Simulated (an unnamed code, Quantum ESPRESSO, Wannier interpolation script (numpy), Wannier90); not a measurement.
# Spin Hall response of SnSb, part 2 of 2

How well does SnSb turn a charge current into a spin current?

unnamed code; PBE, plane waves, spinors with spin–orbit coupling; Wannier interpolation.

So far. Step 2 (The state with spin–orbit coupling): The run, held to time reversal, converged; its Fermi energy lies at 6.97 eV on this program's zero. Step 3 (Wannier functions): The run wrote the overlaps, projections and energies for the next step.

**4. Interpolation on dense meshes**

Level of this step: Wannier interpolation of PBE plane-wave DFT on spinors with spin-orbit coupling, PAW potentials; rigid bands, intrinsic parts (Wannier interpolation script (numpy)).

Now the model is summed over the zone. Several meshes show the convergence; the finer ones use the symmetry of the state to skip equivalent points.

A script picks the subspace from the projections, lowers the spread by a short descent, and takes spin and orbital operators from the orthonormalised projections. Pairs of states closer than 0.02 eV are damped in the spin and orbital sums (the key broadening serves the optics alone). Meshes are rounded to multiples of the Wannier mesh, and the results are averaged over the point group, which imposes its zeros and equalities. The tops of the windows are set anew from the energies on the Wannier mesh. 

Input file berry.in:

```
seed = w
model = projections
fermi_energy = 6.97134
temperature = 100
threads = 2
electrons = 9
meshes = 24 24 24  52 52 52  76 76 76
reduce_mesh = true
outer_window = -4.3 17.34
frozen_window = -4.3 9.41
subspace_iterations = 15
spread_steps = 150
start = atomic
broadening = 0.1
plane = -0.5 -0.0 -0.5  1 0 0  0 0 1
plane_points = 61
node_window = 0.2
node_mesh = 14
bands_file = bands.tsv
path = 0 0 0  0.5 0.5 0.5  0.70696881 0.29303119 0.5  0.5 -0.29303119 0.29303119  0.5 -0 -0  0 0 0
check_window = 1.5
```

The run is started by

```
python berry.py berry.in
```

What it wrote:

```text
Wannier interpolation of Berry-phase quantities

 bands 50, functions 16, k-points 64 (4 4 4), neighbours 8
 states in the outer window: 24 to 28; frozen: 10 to 14
 subspace: Omega_I = 29.1185 A^2 after 15 iterations; least singular value of the projections 4.73e-01; spread descent 45 steps; share on the trial orbitals 0.9835
 total spread 36.4094 A^2
   n      centre (A)                     spread (A^2)
   1    0.0000    0.5475    4.0296     2.2226
   2    0.0000    0.5475    4.0296     2.2226
   3    0.0000    0.0430    2.7259     2.1138
   4    0.0000    0.0430    2.7259     2.1138
   5    0.0000    0.1945    3.7185     3.2059
   6    0.0000    0.1945    3.7185     3.2059
[...]
sums are averaged over 12 operations of the point group (6 with time reversal)
 Fermi level of the model for 9 electrons at 100 K: 6.8509 eV (-120 meV from the typed one)

 bands on the path within 1.5 eV of the Fermi level: miss against the run's own, r.m.s. 49.2 meV, largest 178 meV (395 levels)
 model ready after 3 s

 anomalous Hall conductivity at the Fermi level (S/cm)
   mesh            T = 0: yz          zx          xy    |  T: yz          zx          xy       seconds   points summed
   24   24   24          0.0         0.0         0.0  |         0.0         0.0         0.0       2.6     13824
   52   52   52          0.0         0.0         0.0  |         0.0         0.0         0.0       2.7     14784
   76   76   76          0.0         0.0         0.0  |         0.0         0.0         0.0       7.9     42880
 mesh 24 24 24: spin Hall z:xy x:yz y:zx     -28.1      17.3     177.8; orbital      85.8    -364.8    -298.6; Nernst   0.000   0.000   0.000
 mesh 52 52 52: spin Hall z:xy x:yz y:zx      -2.5      55.9     193.7; orbital      88.8    -340.8    -295.5; Nernst   0.000   0.000   0.000
 mesh 76 76 76: spin Hall z:xy x:yz y:zx       6.8      76.6     172.5; orbital      87.3    -337.1    -297.0; Nernst   0.000   0.000   0.000
 largest part removed by the averaging on the shifted mesh 24 24 24 (noise of model and mesh): ahc 3, shc 110, ohc 35

 at the Fermi level, T = 100 K: states below 9.000, density of states 1.112 /eV a cell
[...]
plasma energies xx yy zz (eV):    5.234    5.234    3.436
[...]
spin Hall conductivity ((hbar/e) S/cm); rows current, columns field
   x      -123.4        0.0        0.0
             0.0      123.4       76.6
             0.0     -172.5        0.0
   y         0.0      123.4      -76.6
           123.4        0.0        0.0
           172.5        0.0        0.0
   z         0.0        6.8        0.0
            -6.8        0.0        0.0
             0.0        0.0        0.0
 orbital (atom-centred) Hall conductivity ((hbar/e) S/cm); rows current, columns field
   x      -214.1        0.0        0.0
             0.0      214.1     -337.1
             0.0      297.0        0.0
   y         0.0      214.1      337.1
           214.1        0.0        0.0
          -297.0        0.0        0.0
   z         0.0       87.3        0.0
           -87.3        0.0        0.0
             0.0        0.0        0.0
 Berry curvature dipole D_ab:   0.0000   0.0420   0.0000  -0.0420   0.0000   0.0000   0.0000   0.0000   0.0000

[...]
curvature map on 61 x 61 points: largest |Omega| x y z (A^2)       24.9       23.3       45.3

 touching points of neighbouring bands within 0.2 eV: 1 found (0 s; the search isn't exhaustive)
    k (fractional)              lower band  E-EF (eV)  Chern number
  -0.2725  -0.2725  -0.0518        9      -0.163 line or unresolved

 done after 18 s
```

Wall time 18 s (2 threads of Arm Neoverse V2, shared host); peak memory 0.15 GiB; 33 s of CPU time.

Counting electrons on the dense mesh moves the Fermi energy by -120 meV from the typed one; the mesh and smearing of the self-consistent run and the miss of the model all enter. All sums of the script use the moved value.

The model follows the run's bands within 1.5 eV of the Fermi energy to 49 meV r.m.s. and 178 meV at worst, inside the 50 and 400 meV that were set as limits.

Wannier model against the run's bands. Electronic bands along the path, in eV, zero at the Fermi level of the self-consistent run; # counts the bands kept:

| point | #5 | #6 | #7 | #8 | #9 | #10 | #11 | #12 |
| --- | --- | --- | --- | --- | --- | --- | --- | --- |
| Γ | -1.23 | -1.23 | -0.33 | -0.33 | 1.08 | 1.08 | 1.44 | 1.44 |
| 0.47 of the way | -1.89 | -1.88 | -1.48 | -1.48 | 1.77 | 1.77 | 2.08 | 2.08 |
| T | -2.71 | -2.71 | -2.36 | -2.36 | 1.58 | 1.58 | 1.82 | 1.82 |
| 0.47 of the way | -2.75 | -2.70 | -1.49 | -1.44 | 1.39 | 1.41 | 2.47 | 2.49 |
| H2 | -3.26 | -3.25 | -0.04 | 0.05 | 1.64 | 1.68 | 3.86 | 4.03 |
| 0.47 of the way | -2.14 | -2.12 | 0.32 | 0.42 | 1.10 | 1.12 | 3.24 | 3.30 |
| H0 | -3.27 | -3.26 | 0.00 | 0.10 | 1.67 | 1.71 | 3.87 | 4.04 |
| 0.47 of the way | -2.49 | -2.44 | 1.29 | 1.71 | 1.98 | 2.34 | 2.59 | 2.66 |
| L | -1.25 | -1.25 | -0.91 | -0.91 | 2.44 | 2.44 | 3.20 | 3.20 |
| 0.47 of the way | -1.22 | -1.13 | -0.69 | -0.58 | 1.98 | 2.00 | 2.30 | 2.30 |
| Γ | -1.23 | -1.23 | -0.33 | -0.33 | 1.08 | 1.08 | 1.44 | 1.44 |

The same for DFT:

| point | #5 | #6 | #7 | #8 | #9 | #10 | #11 | #12 |
| --- | --- | --- | --- | --- | --- | --- | --- | --- |
| Γ | -1.23 | -1.23 | -0.33 | -0.33 | 1.08 | 1.08 | 1.44 | 1.44 |
| T | -2.71 | -2.71 | -2.36 | -2.36 | 1.58 | 1.58 | 1.81 | 1.81 |
| H2 | -3.34 | -3.32 | 0.02 | 0.13 | 1.72 | 1.76 | 3.68 | 3.85 |
| H0 | -3.34 | -3.32 | 0.02 | 0.13 | 1.72 | 1.76 | 3.68 | 3.85 |
| L | -1.25 | -1.25 | -0.91 | -0.91 | 2.44 | 2.44 | 2.88 | 2.88 |
| Γ | -1.23 | -1.23 | -0.33 | -0.33 | 1.08 | 1.08 | 1.44 | 1.44 |

On the meshes from coarse to fine the spin Hall component y:zx at 100 K reads 178, 194 and 172 (hbar/e) S/cm. The last step changes it by about 12 %, so the sum is not converged.

T = 100 K, mesh [76, 76, 76]. Table of spin Hall conductivity by shift of the Fermi energy, zero at the neutral filling; values in (hbar/e) S/cm:

| shift of the Fermi energy (eV) | z:xy | x:yz | y:zx |
| --- | --- | --- | --- |
| -1.50 | 366 | 226 | 322 |
| -1.40 | 380 | 181 | 292 |
| -1.30 | 372 | 153 | 239 |
| -1.20 | 338 | 129 | 188 |
| -1.10 | 225 | 111 | 181 |
| -1.00 | 49.8 | 139 | 219 |
| -0.90 | 92.9 | 133 | 188 |
| -0.80 | 65.8 | 126 | 157 |
| -0.65 | 12.6 | 226 | 248 |
| -0.55 | -49.7 | 245 | 245 |
| -0.45 | -110 | 228 | 228 |
| -0.35 | -111 | 198 | 206 |
| -0.25 | -78.1 | 158 | 192 |
| -0.15 | -41.7 | 117 | 207 |
| -0.05 | -18.3 | 64.9 | 195 |
| 0.00 | 6.8 | 76.6 | 172 |
| 0.05 | -0.5 | 34.3 | 164 |
| 0.15 | 25.5 | 23 | 131 |
| 0.25 | 51.4 | 12.2 | 102 |
| 0.35 | 76 | -3.7 | 82.4 |
| 0.45 | 104 | -4.4 | 65 |
| 0.55 | 144 | -6.3 | 60.8 |
| 0.65 | 180 | -8.8 | 55.8 |
| 0.80 | 236 | -2.6 | 47.3 |
| 0.90 | 270 | -14.7 | 42.6 |
| 1.00 | 306 | -17.8 | 38.9 |
| 1.10 | 328 | 4.2 | 38.2 |
| 1.20 | 314 | 51.6 | 46.6 |
| 1.30 | 277 | 65.5 | -44 |
| 1.40 | 258 | 56.2 | -103 |
| 1.50 | 218 | 33.9 | -128 |

Sign(Ω) log10(1 + |Ω|/Å²), Ω along z of the filled states over k along [1.0, 0.0, 0.0] and k along [0.0, 0.0, 1.0].

Values, 12 rows by 16 columns, each cell a mean:
```
-0.11 -0.26 -0.27 -0.23 -0.24 -0.28 -0.30  0.02  0.00  0.33  0.22  0.22  0.27  0.24  0.09 -0.02
-0.27 -0.23 -0.23 -0.26 -0.31 -0.41 -0.47 -0.03  0.06  0.28  0.20  0.27  0.18  0.03 -0.07 -0.21
-0.24 -0.25 -0.28 -0.34 -0.44 -0.61 -0.83 -0.12  0.12  0.35  0.23  0.25 -0.01 -0.12 -0.26 -0.27
-0.27 -0.31 -0.39 -0.51 -0.69 -0.94 -0.90 -0.19  0.13  0.17  0.18  0.12 -0.26 -0.24 -0.24 -0.25
-0.45 -0.50 -0.58 -0.82 -1.04 -1.00 -0.45 -0.20  0.11  0.09  0.08  0.04 -0.22 -0.28 -0.33 -0.41
-0.04 -0.07 -0.14 -0.33 -0.30 -0.30 -0.26 -0.09 -0.04 -0.04  0.04 -0.02 -0.07 -0.07 -0.05 -0.04
 0.04  0.05  0.07  0.07  0.02 -0.04  0.04  0.04  0.09  0.26  0.30  0.30  0.33  0.14  0.07  0.04
 0.41  0.33  0.28  0.22 -0.04 -0.08 -0.09 -0.11  0.20  0.45  1.00  1.04  0.82  0.58  0.50  0.45
 0.25  0.24  0.24  0.26 -0.12 -0.18 -0.17 -0.13  0.19  0.90  0.94  0.69  0.51  0.39  0.31  0.27
 0.27  0.26  0.12  0.01 -0.25 -0.23 -0.35 -0.12  0.12  0.83  0.61  0.44  0.34  0.28  0.25  0.24
 0.21  0.07 -0.03 -0.18 -0.27 -0.20 -0.28 -0.06  0.03  0.47  0.41  0.31  0.26  0.23  0.23  0.27
 0.02 -0.09 -0.24 -0.27 -0.22 -0.22 -0.33  0.00 -0.02  0.30  0.28  0.24  0.23  0.27  0.26  0.11
```
Columns: k along [1.0, 0.0, 0.0] from -0.5 to 0.5; rows upwards: k along [0.0, 0.0, 1.0] from -0.5 to 0.5.

Touching points found near the Fermi energy:

| k1 | k2 | k3 | lower band of the model | E - EF (eV) | Chern number (0: line or unresolved) |
| --- | --- | --- | --- | --- | --- |
| -0.2725 | -0.2725 | -0.0518 | 9 | -0.163 | 0 |

Lorentzian half width 0.1 eV; sound only where both levels lie in the frozen window. Interband conductivity against photon energy:

| photon energy (eV) | Re xx = Re yy (S/cm) | Re zz (S/cm) |
| --- | --- | --- |
| 0.000 | 245 | 238 |
| 0.200 | 221 | 214 |
| 0.400 | 211 | 202 |
| 0.600 | 243 | 226 |
| 0.800 | 324 | 284 |
| 1.000 | 606 | 463 |
| 1.200 | 1284 | 931 |
| 1.400 | 1912 | 1676 |
| 1.600 | 2507 | 2407 |
| 1.800 | 3270 | 2915 |
| 2.000 | 4315 | 2979 |
| 2.200 | 5584 | 3644 |
| 2.400 | 7097 | 5021 |
| 2.600 | 7827 | 6128 |
| 2.800 | 7195 | 6827 |
| 3.000 | 6219 | 7869 |
| 3.200 | 6171 | 9700 |
| 3.400 | 6430 | 10259 |
| 3.600 | 6047 | 9157 |
| 3.800 | 5596 | 8704 |
| 4.000 | 4899 | 7525 |
| 4.200 | 4605 | 5652 |
| 4.400 | 4059 | 4644 |
| 4.600 | 3734 | 4204 |
| 4.800 | 3399 | 4118 |
| 5.000 | 3045 | 4105 |
| 5.200 | 2610 | 3858 |
| 5.400 | 2225 | 3381 |
| 5.600 | 1992 | 2897 |
| 5.800 | 1852 | 2507 |
| 6.000 | 1768 | 2182 |

**5. What came out**

| Property | Result |
| --- | --- |
| spin Hall conductivity y:zx (spin:current,field) at 100 K | 172 (hbar/e) S/cm |
| Wannier functions | 16, miss along the path 49 meV r.m.s. near the Fermi energy |

What this shows: The spin Hall conductivity y:zx is 172 (hbar/e) S/cm (in doubt, see below). Within ±1.0 eV this spin Hall component is largest in size, about 257, with the Fermi energy shifted by -0.60 eV; away from zero shift the mesh wasn't checked. In doubt: the spin Hall value (not converged in the mesh; on the coarsest mesh the averaging over the point group removed a part that isn't small against it). The curvature on the map reaches about 45 Å². Only the intrinsic part is computed; wherever there are carriers, scattering adds side-jump and skew parts of either sign. The cell comes from a database of computed structures and need not be a phase that has been made.

[Logs and program files are shortened in this print: banners, set-up blocks, solver, clock and traceback lines can be left out without a mark of their own.]

[Logs are printed without paths, hosts, clocks, repeated set-up lines and the standing remarks that a program may print on its own settings, such as how far it seeks lower states.]

[Hosts, paths, dates, database ids (printed as entryN), source tags and the programs' standing remarks are cut or masked in the printed files.]

[Where a cell is said to come from a database of computed structures, the database is the Materials Project.]

[Lattice constants of own cells that a recipe calls measured were typed without a cited source.]

[This study's Quantum ESPRESSO runs used version 7.5.]
